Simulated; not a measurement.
# CaHBr (layers cut from the bulk crystal): band gap by G0W0 on PBEsol, part 2 of 2

How far does one-shot GW move the PBEsol gap of CaHBr (layers cut from the bulk crystal)?

PBEsol, then G0W0 on it, plane waves, PAW. Known limits of the many-body steps: not at the basis limit; coarse mesh for a sheet; no spin-orbit coupling.

So far. Step 3 (Bands along the symmetry lines): The gap is indirect, with the least direct gap 0.014 eV higher.

### Step 4. The quasiparticle correction

Now the one-shot GW correction: screening in the RPA, then the self-energy of the levels asked for. This step takes PAW set soft_1 files.

This step: G0W0 on PBEsol, plane waves, PAW; PAW set soft_1.

File input.yaml:

```yaml
crystal:
  lattice:
    - [3.7297244495, 0.0, 0.0]
    - [0.0, 3.7297244495, 0.0]
    - [0.0, 0.0, 33.7]
  atoms:
    - { symbol: Br, position: [0.0, 0.5, 0.4221860455] }
    - { symbol: Ca, position: [0.5, 0.0, 0.4621029006] }
    - { symbol: H, position: [0.5, 0.5, 0.5] }
    - { symbol: H, position: [0.0, 0.0, 0.5] }
    - { symbol: Ca, position: [0.0, 0.5, 0.5378970994] }
    - { symbol: Br, position: [0.5, 0.0, 0.5778139545] }
  periodic: [true, true, false]
kpoints:
  mp_grid: { grid: [6, 6, 1] }
hamiltonian:
  xc: pbesol
  pseudopotentials: { kind: paw, paw: { folder: soft_1 }, xc_functional: pbe }
scf:
  occupations: { method: fixed }
  convergence: { dr2_threshold: 1.0e-10 }
gw:
  n_empty_bands: 557
  ecut_chi: 65.0
  qp_bands: [v2, c2]
  qp_kpoints: band_edges
  screening: { model: contour_deformation }
```

On the command line:

```bash
$ dft run input.yaml --threads 2 --pin off --max-ram 92160MiB --backend cuda --events-out ev --progress --plain --runs-dir out --devices 1 --max-vram 13GiB
```

Numbers of over 12 decimals in the logs are rounded to 6 here.

Output:

```text
GPUs: using 1 of 1 available (devices: 1).
[...]
GPU FFT provider: cuFFT
GPU libraries: cuBLAS 13.8.2, cuFFT 12.4.0, cuSOLVER 12.3.4
Crystal: 6 atoms, lattice volume = 468.795 Å³
Basis set: ecut = 420 eV, 9161 PW (Γ)
Bands: 24, of which v1, the nominal top of the filled ones, is band 18 counted from 1 (17 counted from 0)
Symmetry: 16 space group operations
[...]
k-points: 10 of 36
[...]
GPU buffer pool allocated for 150000 grid points (all kernels)
[...]
SCF iter   1: F=—  HF=-9101.198774 eV  |F-HF|=—  |Δ(HF+E_count)|=         —  Δρ=2.15e-2  dr2=4.44e0  ethr=3.10e-3  ⟨swp⟩=10.1  Hψ=2180  notcnv=0  defer=44
[...]
SCF iter  11: F=-9099.907098 eV  HF=-9099.907098 eV  |F-HF|=2.00e-11  |Δ(HF+E_count)|=  8.73e-11  Δρ=5.28e-8  dr2=1.38e-11  ethr=1.00e-12  ⟨swp⟩=34.2  Hψ=2738  notcnv=0
SCF 1 converged in 11 iterations: F = -9099.907098 eV  dr2 = 1.38e-11
[...]
NSCF: frozen V_eff on 10 k-points, pencils in batches of 32, up to order 96
the band table was solved once the SCF had ended and its energy, with any forces and stress, was formed, with the checks that follow a solve (1665 applications of the Hamiltonian). They found nothing against the state; the energy, forces and stress were not computed again (output.eigenvalues in the input reference)
[...]
G₀W₀ screening: q 1/10
[... further progress lines ...]
SCF converged after 11 iterations
Free energy (F): -9099.907098 eV
[...]
Internal energy: -9099.907098 eV  (E = F + TS)
E sigma→0 (E₀):  -9099.907098 eV
Fermi energy:    -6.773837 eV
[...]
--- Band table (eV; the first three rows and the last of 10) ---
  k-point 0: bands = [... 14 lower, -7.5237, -7.5237, -7.2861, -6.7738, -2.6971, -1.9632 (-1.9632°), -1.3210, -1.1282, ... 2 higher]
  k-point 1: bands = [... 14 lower, -7.5327, -7.5123, -7.1386, -6.7976, -2.2915, -1.9246, -1.5803 (-1.5803°), -1.3129 (-1.3129°), ... 2 higher]
  k-point 2: bands = [... 14 lower, -7.5192, -7.4993, -7.1387, -7.1348, -2.1465, -1.9412, -1.3953, -0.9661, ... 2 higher]
  k-point 9: bands = [... 14 lower, -8.1685, -8.1685, -7.6923, -7.6923, -2.1714, -2.1714, -0.4719, -0.4719, ... 2 higher]
  ° read free of the cell's end (the report's vacuum.weakly_bound_levels)
--- G₀W₀: contour deformation, 6 samples at zero and on the imaginary axis and 1 off it, 36 q-points, 557 empty bands' worth ---
  eigenvalues of the whole cell's RPA ε∞ on this k-mesh (on a slab, of 1 + 4πα/V) = 1.1748, 1.6725, 1.6725; static W/v taken at q = 0 is 0.721271
  bands read: the sum over 575 bands ends inside a degenerate multiplet in 5 slots, whose members it reads at an even weight; the widest, k=0: bands 575 to 576 (counted from 1) at 1/2 each
  gw.qp_kpoints: band_edges: 10 of 10 stored k-points solved, in 2 passes; an edge of the gap read off the rows below is read off those points alone
    ik  band        ε_KS         Σx   Σc(E_QP)       V_xc       Z   E_QP_lin       E_QP  E_QP is
     0    17     -7.2861   -17.7447     2.1733   -14.1374  0.7937    -8.7521    -8.7201  root
     0    18     -6.7738   -14.4740     1.5860   -11.7060  0.7931    -7.9727    -7.9558  root
     0    19     -2.6971    -6.7092    -3.9631   -12.4542  0.8170    -0.8733    -0.9151  root
     0    20     -1.9632    -5.9473    -3.3543   -10.6241  0.8348    -0.6194    -0.6407  root
     1    17     -7.1386   -18.1178     2.1752   -14.5294  0.7943    -8.5816    -8.5517  root
     1    18     -6.7976   -15.0835     1.7387   -12.1045  0.7928    -8.0570    -8.0378  root
     1    19     -2.2915    -6.9053    -4.0321   -12.7463  0.8142    -0.4365    -0.4826  root
     1    20     -1.9246    -7.0463    -4.1110   -13.0053  0.8097    -0.0240    -0.0767  root
     2    17     -7.1387   -17.9932     2.1802   -14.4139  0.7927    -8.5672    -8.5379  root
     2    18     -7.1348   -15.6083     1.9912   -12.2804  0.7897    -8.4964    -8.4714  root
     2    19     -2.1465    -6.8901    -4.0949   -12.8262  0.8113    -0.2543    -0.3053  root
     2    20     -1.9412    -6.3738    -4.0912   -12.2438  0.8137    -0.1141    -0.1624  root
     3    17     -7.2686   -17.1571     2.1457   -13.6270  0.7902    -8.6819    -8.6530  root
     3    18     -7.2686   -17.1571     2.1457   -13.6270  0.7902    -8.6819    -8.6530  root
     3    19     -2.0782    -6.3675    -4.1442   -12.3274  0.8122    -0.2118    -0.2624  root
     3    20     -2.0782    -6.3675    -4.1442   -12.3274  0.8122    -0.2118    -0.2624  root
     4    17     -7.0799   -18.2537     2.1667   -14.6925  0.7943    -8.5030    -8.4744  root
     4    18     -6.8790   -15.3170     1.8328   -12.2153  0.7915    -8.1688    -8.1479  root
     4    19     -1.9597    -7.0477    -4.0932   -12.9942  0.8106    -0.0544    -0.1063  root
     4    20     -1.7801    -7.4249    -4.2562   -13.6202  0.8065     0.2180     0.1590  root
     5    17     -7.2127   -15.5934     2.0404   -12.2123  0.7879    -8.5789    -8.5534  root
     5    18     -7.1668   -17.9909     2.1639   -14.4488  0.7920    -8.5734    -8.5450  root
     5    19     -1.9175    -7.1175    -4.1339   -13.0945  0.8088    -0.0218    -0.0744  root
     5    20     -1.7423    -6.2497    -4.1666   -12.2201  0.8120     0.1130     0.0615  root
     6    17     -7.3338   -17.1079     2.1534   -13.5823  0.7888    -8.7347    -8.7060  root
     6    18     -7.3338   -17.1079     2.1534   -13.5823  0.7888    -8.7347    -8.7060  root
     6    19     -1.8534    -6.4181    -4.1851   -12.4084  0.8101     0.0033    -0.0482  root
     6    20     -1.8534    -6.4181    -4.1851   -12.4084  0.8101     0.0033    -0.0482  root
     7    17     -7.4354   -15.5268     2.1923   -11.9577  0.7838    -8.8406    -8.8121  root
     7    18     -7.3431   -17.5813     2.1784   -14.0344  0.7889    -8.7405    -8.7117  root
     7    19     -1.8593    -7.0468    -3.9535   -12.6703  0.8121    -0.1490    -0.1892  root
     7    20     -1.8442    -6.2903    -4.0489   -12.0360  0.8140    -0.1042    -0.1475  root
     8    17     -7.5323   -16.5786     2.2351   -12.9593  0.7846    -8.9467    -8.9165  root
     8    18     -7.5323   -16.5786     2.2351   -12.9593  0.7846    -8.9467    -8.9165  root
     8    19     -1.9207    -6.6352    -3.9465   -12.1836  0.8140    -0.2816    -0.3189  root
     8    20     -1.9207    -6.6352    -3.9465   -12.1836  0.8140    -0.2816    -0.3189  root
     9    17     -7.6923   -15.7049     2.3622   -11.9218  0.7801    -9.1453    -9.1133  root
     9    18     -7.6923   -15.7049     2.3622   -11.9218  0.7801    -9.1453    -9.1133  root
     9    19     -2.1714    -6.4862    -3.7478   -11.6862  0.8196    -0.6915    -0.7192  root
     9    20     -2.1714    -6.4862    -3.7478   -11.6862  0.8196    -0.6915    -0.7192  root
```

Run time: 67 s. Hardware: 1 × NVIDIA H100 80GB HBM3 (shared by 6 runs) with 2 threads of AMD EPYC 7R13 (Zen 3), shared host; peak memory 2.6 GiB.

This step gave:

| Quantity | Value |
| --- | --- |
| bands summed | 575 |
| plane waves in the screening matrix | 609 |
| q-points in the mesh | 36 |
| G0W0 gap on the mesh | 7.041 eV |
| k of the valence top | 0, 0, 0 |
| k of the conduction bottom | 0, 0, 0 |
| starting gap on the mesh | 4.077 eV |
| Z at the valence top | 0.7931 |
| Z at the conduction bottom | 0.8170 |
| least direct G0W0 gap on the computed points | 7.041 eV |

The gap on the mesh goes from 4.08 eV to 7.04 eV, a correction of +2.96 eV. Between the two edge states, bare exchange in place of the xc potential would open the gap by 8.51 eV, and correlation takes back 5.55 eV.

Limits: finite bands, cutoff and mesh; coarse mesh for a sheet; no spin-orbit coupling. v1 is the top filled band, c1 the lowest empty one. The levels before and after the correction (eV, zero at the valence-band top of each column):

```tsv
	conduction bottom	valence top
Kohn-Sham	4.08	0.00
G0W0	7.04	0.00
```

```tsv
	level	occupation	energy (eV)
Kohn-Sham	Γ v2	2	-0.512
Kohn-Sham	Γ v1	2	0.000
Kohn-Sham	Γ c1	0	4.077
Kohn-Sham	Γ c2	0	4.811
G0W0	Γ v2	2	-0.764
G0W0	Γ v1	2	0.000
G0W0	Γ c1	0	7.041
G0W0	Γ c2	0	7.315
```

How the two edges are built up, in eV (the quasiparticle level is the starting level plus Σx plus Σc less Vxc):

```tsv
run	edge	start	Σx	Σc	Vxc	Z	QP
G0W0	valence top	-6.77	-14.47	1.59	-11.71	0.79	-7.96
G0W0	conduction bottom	-2.70	-6.71	-3.96	-12.45	0.82	-0.92
```

The mesh misses an edge: the PBEsol gap is 4.08 eV on it and 4.06 eV over path and its own mesh together. Taking the shift of +2.96 eV as rigid gives 7.03 eV for the zone.

### Step 5. Spin-orbit coupling

The many-body steps leave out spin-orbit coupling, so its effect is taken from a two-component run, with twice the bands.

This step: DFT, PBEsol with spin-orbit coupling, plane waves, PAW; PAW set soft_1.

File input.yaml:

```yaml
crystal:
  lattice:
    - [3.7297244495, 0.0, 0.0]
    - [0.0, 3.7297244495, 0.0]
    - [0.0, 0.0, 33.7]
  atoms:
    - { symbol: Br, position: [0.0, 0.5, 0.4221860455] }
    - { symbol: Ca, position: [0.5, 0.0, 0.4621029006] }
    - { symbol: H, position: [0.5, 0.5, 0.5] }
    - { symbol: H, position: [0.0, 0.0, 0.5] }
    - { symbol: Ca, position: [0.0, 0.5, 0.5378970994] }
    - { symbol: Br, position: [0.5, 0.0, 0.5778139545] }
  periodic: [true, true, false]
kpoints:
  mp_grid: { grid: [6, 6, 1] }
  band_path:
    path:
      - [0.0, 0.0, 0.0]
      - [0.5, 0.0, 0.0]
      - [0.5, 0.5, 0.0]
      - [0.0, 0.5, 0.0]
      - [0.1, 0.0, 0.0]
    npoints: 1
hamiltonian:
  xc: pbesol
  pseudopotentials: { kind: paw_fr, paw: { folder: soft_1 }, xc_functional: pbe }
scf:
  occupations: { method: fixed }
  n_extra_bands: 12
magnetization:
  noncollinear: true
  spin_orbit: true
output:
  eigenvalues: true
  forces: true
  stress: true
```

Output:

```text
[...]
GPUs: using 1 of 1 available (devices: 1).
[...]
non-collinear run that drives no moment, with spin-orbit: no starting moment large enough to seed its density (crystal.atoms[].spin), no starting occupations that ask for one, no magnetisation constraint and no magnetic field, so the semilocal B_xc is pinned to zero
[...]
GPU FFT provider: cuFFT
GPU libraries: cuBLAS 13.8.2, cuFFT 12.4.0, cuSOLVER 12.3.4
Crystal: 6 atoms, lattice volume = 468.795 Å³
Basis set: ecut = 420 eV, 9161 PW (Γ), exchange–correlation on 50×50×480 points (8 copies of the dense FFT grid, shifted against one another)
Bands: 48, of which v1, the nominal top of the filled ones, is band 36 counted from 1 (35 counted from 0)
Symmetry: 16 space group operations + 16 with time reversal
[...]
k-points: 10 of 36
Projection manifold: j_resolved (fully-relativistic pseudo-atomic orbitals)
[...]
GPU buffer pool allocated for 150000 grid points (all kernels)
[...]
SCF iter   1: F=—  HF=-9101.971052 eV  |F-HF|=—  |Δ(HF+E_count)|=         —  Δρ=2.15e-2  dr2=4.45e0  dr2_m=0.00e0 (ungated)  ethr=3.10e-3  |M|=0.00e0 ∫|m|=0.00e0 μB  |m|>n=0.0e0 m-floor=0.0e0 τ_xc=0.0e0  β_m=0.30  ⟨swp⟩=13.4  Hψ=1668  notcnv=0  defer=90
[...]
spin=Noncollinear: Resta preconditioning applied to the charge; magnetization (m_x, m_y, m_z) channels mix plain (no charge-response kernel on spin).
[...]
site 1: m = (+0.0000, +0.0000, +0.0000) μB, |m| = 0.0000 μB  (R = 0.93 Å)
  site 2: m = (+0.0000, +0.0000, +0.0000) μB, |m| = 0.0000 μB  (R = 0.93 Å)
  site 3: m = (+0.0000, +0.0000, +0.0000) μB, |m| = 0.0000 μB  (R = 0.93 Å)
  site 4: m = (+0.0000, +0.0000, +0.0000) μB, |m| = 0.0000 μB  (R = 0.93 Å)
  site 5: m = (+0.0000, +0.0000, +0.0000) μB, |m| = 0.0000 μB  (R = 1.22 Å)
Free energy (F): -9100.678473 eV
[...]
Internal energy: -9100.678473 eV  (E = F + TS)
E sigma→0 (E₀):  -9100.678473 eV
Fermi energy:    -6.772325 eV
[...]
--- Forces (eV/Å), atoms counted from 1 ---
  atom   1  Br     0.00000000     0.00000000    -0.05882823
  atom   2  Ca     0.00000000     0.00000000    -0.04203744
  atom   3  H      0.00000000     0.00000000     0.00000000
  atom   4  H      0.00000000     0.00000000    -0.00000000
  atom   5  Ca     0.00000000     0.00000000     0.04203744
  atom   6  Br     0.00000000     0.00000000     0.05882823
  max |Σ_I F_I| component: 6.94e-18 eV/Å
--- 2D stress c σ (N/m, compression-positive) ---
        1.120690       0.000000       0.000000
        0.000000       1.120690       0.000000
        0.000000       0.000000       0.000000
  P = ½ c Tr σ = 1.1207 N/m
--- Band table (eV; the first three rows and the last of 10) ---
  k-point 0: bands = [... 32 lower, -7.2066, -7.2066, -6.7723, -6.7723, -2.6958, -2.6958, -1.9617 (-1.9617°), -1.9617 (-1.9617°), ... 8 higher]
  k-point 1: bands = [... 32 lower, -7.0888, -7.0888, -6.7912, -6.7912, -2.2904, -2.2904, -1.9228, -1.9228, ... 8 higher]
  k-point 2: bands = [... 32 lower, -7.1276, -7.1276, -7.0860, -7.0860, -2.1452, -2.1452, -1.9399, -1.9399, ... 8 higher]
  k-point 9: bands = [... 32 lower, -7.6899, -7.6899, -7.6899, -7.6899, -2.1707, -2.1707, -2.1707, -2.1707, ... 8 higher]
  ° read free of the cell's end (the report's vacuum.weakly_bound_levels)
[key lines of the parts left out:]
SCF converged after 9 iterations
Magnetization: |M| = 0.0000 μB,  M = (+0.0000, +0.0000, +0.0000) μB
```

Run time: 7.7 s. Hardware: 1 × NVIDIA H100 80GB HBM3 (shared by 6 runs) with 2 threads; peak memory 1.1 GiB; 8.6 s of CPU time.

This step gave:

```yaml
gap: 4.059 eV
valence_top_at: k = (0.100, 0.000, 0.000)
conduction_bottom_at: Γ
least_direct_gap: 4.077 eV
cell_height: 33.7 Å
thickness_between_outer_atoms: 5.245 Å
ionisation_potential_top_face: 6.754 eV
electron_affinity_top_face: 2.696 eV
```

The gap is that of PBEsol.

With spin-orbit coupling the PBEsol gap goes from 4.062 eV to 4.059 eV, a change of −0.004 eV, read at the same corners and edge points and on the mesh. Added to the G0W0 gap, 7.026 eV (7.041 eV on the mesh, less 0.014 eV for edges off it), it gives 7.023 eV.

### Step 6. Summary of results

* PBEsol gap: 4.06 eV, indirect (only 14 meV under the direct gap)
* G0W0 gap on the mesh: 7.04 eV, from k = Γ to k = Γ
* G0W0 gap over the zone (rigid shift): 7.03 eV
* with the spin-orbit change: 7.02 eV
* GW settings: 6×6×1 mesh, 557 empty bands, screening to 65 eV, PAW set soft_1 files
* known limits: not at the basis limit; coarse mesh for a sheet

The correction moves the gap on the mesh from 4.08 eV to 7.04 eV (+2.96 eV): the valence edge shifts by −1.18 eV and the conduction edge by +1.78 eV on the run's own scale; in a sheet such absolute shifts are far from their band limit. Z is 0.79 and 0.82 at the edges, as usual for well-defined quasiparticles. The GW step took 67 s, about 9.0 times the 7.5 s of the PBEsol step. The run is at finite bands, cutoff and mesh; with a second rung (247 bands and 36 eV gave 6.98 eV, 575 bands and 65 eV 7.04 eV), a line in one over the bands estimates the limit at 7.08 eV on this mesh. The mesh in the plane is coarse for a sheet; gap and any exciton binding can still move on denser ones.

[Paths, hosts, dates, memory and timing lines, banners, echoed tables and standing remarks are left out of the program output.]

[Logs are printed without paths, hosts, clocks, repeated set-up lines and the standing remarks that a program may print on its own settings, such as how far it seeks lower states.]

[Runs of the session that timed out or met a known fault of the program may be left out.]

[Cells called generated may have been cut or substituted from an entry of the Crystallography Open Database or the Materials Project.]

[Hosts, paths, dates, database ids (printed as entryN), source tags and the programs' standing remarks are cut or masked in the printed files.]
